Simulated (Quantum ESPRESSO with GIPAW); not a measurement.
# YCl3: from the crystal structure to its NMR spectrum, part 2 of 2

Wanted: NMR shieldings for each site of YCl3.

Quantum ESPRESSO with GIPAW; PBEsol.

So far. Step 2 (Self-consistent run): It converged in 11 cycles to an estimated accuracy of 3e-11 Ry, on 10 irreducible k-points.

### 3. Shieldings (continued)

Level of this step: DFT, PBEsol, plane-wave PAW (pslibrary 1.0.0 recipes), scalar-relativistic, GIPAW shieldings (Quantum ESPRESSO with GIPAW).

The f-sum rule is met to 0.0030 of 72.2 (0.004 %). Converged shieldings require that this miss be small, but a small miss does not prove them.

From the symmetric part of each tensor, with principal values σ11 ≤ σ22 ≤ σ33: σ_iso is their mean, the span is σ33 − σ11 and the skew 3(σ_iso − σ22)/span. (gipaw.x prints an anisotropy in another convention.)

| site | atom no. | atoms in cell | σ_iso (ppm) | span (ppm) | skew |
| --- | --- | --- | --- | --- | --- |
| Y | 1 | 2 | 2110.9 | 113.1 | -0.94 |
| Cl(1) | 3 | 4 | 543.5 | 132.7 | -0.13 |
| Cl(2) | 7 | 2 | 542.9 | 153.4 | -0.19 |

The macroscopic shape term is switched off. For a spherical sample the valence susceptibility of this run would add about 7 ppm to every site, a rough estimate, since the susceptibility converges slowly and lacks part of the PAW terms. Differences within the crystal don't depend on it, but shieldings of different compounds can't be compared to better than a few ppm without it.

In this run the largest span is that of Cl(2) (site symmetry m), with principal values 461.3, 552.7 and 614.7 ppm.

How the isotropic values are made up (ppm). The core part is that of the free atom's core; bare is the current of the smooth valence states; the last two are what the PAW spheres add to the diamagnetic and the paramagnetic current:

| site | core | bare | reconstruction, dia | reconstruction, para |
| --- | --- | --- | --- | --- |
| Y | 3553.1 | 30.4 | -28.2 | -1444.4 |
| Cl(1) | 1049.9 | 46.5 | -8.0 | -544.9 |
| Cl(2) | 1049.9 | 46.5 | -8.0 | -545.5 |

35Cl also has a quadrupolar coupling here. It is not given: on PAW files the efg job of this gipaw.x leaves out the augmentation charge of neighbouring atoms and can miss by tens of per cent.

### 4. Sites, surroundings and shifts

Spectra are read against a reference compound, and shifts rise as shieldings fall. A slope other than one corrects for the functional's tendency to overstate or understate differences of shielding.

Shifts follow from reference lines fitted to measured solids with this functional and these files. 35Cl: δ = (909.6 − σ) / 1.084, zero at aqueous Cl-, fitted to 5 measured values, from AlCl3, CuCl, KCl, LiCl and NaCl, with a scatter of 4.3 ppm r.m.s., with σ taken with the shape term of a sphere (6.9 ppm here). Kinds of site that fitted badly were split off after the misses were seen, so the scatter is that of the points kept.

Covalently bonded atoms count as neighbours within 1.18 times the sum of their radii. Otherwise a cation's neighbours lie within 1.2 times its shortest bond (1.3 for large cations, each anion's radius taken off where they differ), and an anion's are the cations that count it.

| site | atom no. | atoms in cell | surroundings | bonds (Å) | δ_iso (ppm) |
| --- | --- | --- | --- | --- | --- |
| Y | 1 | 2 | YCl6 | 2.630 | - |
| Cl(1) | 3 | 4 | bound to Y2 | 2.630 | 331.4 |
| Cl(2) | 7 | 2 | bound to Y2 | 2.629 | 331.9 |

The 2 Cl sites spread over 0.6 ppm in shielding, from Cl(2) (least shielded) to Cl(1).

### 5. What goes wrong with a poor setting

One more run, with a slip of the kind that is easily made.

File scf.in:

```
&control
  calculation = 'scf'
  prefix = 'x'
  outdir = './tmp/'
  pseudo_dir = './'
/
&system
  ibrav = 0
  nat = 8
  ntyp = 2
  ecutwfc = 55
  ecutrho = 330
  nbnd = 32
/
&electrons
  conv_thr = 0.001
  mixing_beta = 0.7
  electron_maxstep = 100
/
ATOMIC_SPECIES
  Y 88.906 Y.pbesol-spn-kjpaw_psl.1.0.0-gipaw.UPF
  Cl 35.450 Cl.pbesol-n-kjpaw_psl.1.0.0-gipaw.UPF
CELL_PARAMETERS angstrom
  3.46000000 -5.97000000 0.00000000
  3.46000000 5.97000000 0.00000000
  -2.30788960 0.00000000 6.01225795
ATOMIC_POSITIONS crystal
  Y 0.16648479 0.83351520 0.00000000
  Y 0.83351520 0.16648479 0.00000000
  Cl 0.41939289 0.05072213 0.75855586
  Cl 0.94927787 0.58060711 0.24144414
  Cl 0.58060711 0.94927787 0.24144414
  Cl 0.05072213 0.41939289 0.75855586
  Cl 0.79325231 0.79325231 0.75182056
  Cl 0.20674769 0.20674769 0.24817944
K_POINTS automatic
  3 3 3 0 0 0
```

Launch:

```bash
mpirun -np 4 pw.x -nk 4 -in scf.in > scf.out
```

This SCF reached its threshold; then the response:

File nmr.in:

```
&inputgipaw
  job = 'nmr'
  prefix = 'x'
  tmp_dir = './tmp/'
  restart_mode = 'from_scratch'
  verbosity = 'low'
  q_gipaw = 0.01
  spline_ps = .true.
  conv_threshold = 1.0d-11
  use_nmr_macroscopic_shape = .false.
  pawproj(1) = .true.
  pawproj(2) = .true.
/
```

Launch:

```bash
mpirun -np 4 gipaw.x -in nmr.in > nmr.out
```

The log of the run:

```text
[banner, memory and clock lines left out]
[a note of our patched build left out]

     Parallelizing q-star over 1 images

     IMPORTANT: XC functional enforced from input :
     Exchange-correlation= PBESOL
                           (   1   4  10   8   0   0   0)
     Any further DFT definition will be discarded
     Please, verify this is what you really want

     Check: negative core charge=   -0.000002
[...]
projs nearly linearly dependent: l=0  n1,n2= 1, 2  s=  0.99281050
[...]
alpha_pv=     80.5849 eV

     spline_ps is .false., expect some extrapolation errors

     q-space interpolation up to    66.00 Rydberg

     GIPAW job: nmr
     NMR macroscopic correction: no
[...]
Computing the magnetic susceptibility     isolve=0    ethr=  0.1000E-10
     Starting from scratch
     k-point #    1 of    10      pool #  1    cpu time:       1.7
[...]
End of magnetic susceptibility calculation

     f-sum rule (1st term):
           -71.1988          0.0000          0.0011
[...]
Total NMR chemical shifts in ppm: ---------------------------------------
     (adopting the Simpson convention for anisotropy and asymmetry)-----------

     Atom  1  Y   pos: (  0.501436  0.577111  0.000000)  Total sigma:        2130.00
[...]
Y       1    anisotropy:   -111.65    eta:    0.0419
[...]
Atom  2  Y   pos: (  0.501436 -0.577111  0.000000)  Total sigma:        2130.00
[...]
Atom  3  Cl  pos: ( -0.017980 -0.318972  0.660944)  Total sigma:         526.93
[...]
Cl      3    anisotropy:   -103.54    eta:    0.8473
[...]
Atom  4  Cl  pos: (  0.686384 -0.318972  0.210375)  Total sigma:         526.93
[...]
Atom  5  Cl  pos: (  0.686384  0.318972  0.210375)  Total sigma:         526.93
[...]
Atom  6  Cl  pos: ( -0.017980  0.318972  0.660944)  Total sigma:         526.93
[...]
Atom  7  Cl  pos: (  0.544071 -0.000000  0.655075)  Total sigma:         525.87
[...]
Cl      7    anisotropy:   -122.32    eta:    0.7694
[...]
Atom  8  Cl  pos: (  0.124333 -0.000000  0.216243)  Total sigma:         525.87
[...]
```

It took 9.1 min on 4 MPI ranks of Arm Neoverse V1, shared host; peak memory 0.71 GiB; 36 min of CPU time.

The run ends without an error, but the fault (a loose SCF threshold) moves σ_iso of Y by +19.1 ppm (both without the shape term); the f-sum rule is missed by 0.061 electrons. Its numbers are not to be used. Errors of the ground-state wavefunctions pass into the induced current.

### 6. Results

```json
{
  "35Cl shift": "331.9, 331.4 ppm",
  "89Y shielding without shape term": "2110.9 ppm"
}
```

**Reading.** 35Cl has 2 sites, in the ratio 1:2: Cl(2) (bound to Y2) at a shift of 331.9 and Cl(1) (bound to Y2) at a shift of 331.4 ppm. The closest two lie 0.53 ppm apart, less than the scatter of the reference line; errors within one crystal cancel in part, but their order is not certain. No sound run at another cutoff or mesh is at hand, so convergence rests on the f-sum rule and on experience with these files. The scalar-relativistic files are used with non-relativistic response operators, which weighs most on the heavy atoms' own shieldings. This build of gipaw.x prints that it is not audited and that its numbers are no references by themselves. It also reports spline_ps as false although the input sets it; why was not traced.

[Banner, clock, file and message-heading lines were taken out of the pw.x and gipaw.x logs.]

[Logs are printed without paths, hosts, clocks, repeated set-up lines and the standing remarks that a program may print on its own settings, such as how far it seeks lower states.]

[Hosts, paths, dates, database ids (printed as entryN), source tags and the programs' standing remarks are cut or masked in the printed files.]

[Where no reference line passes its bar on scatter, no shift is given, so a measured shift of this compound may stand uncompared.]

[This study's Quantum ESPRESSO runs used a patched development version (8.0dev).]
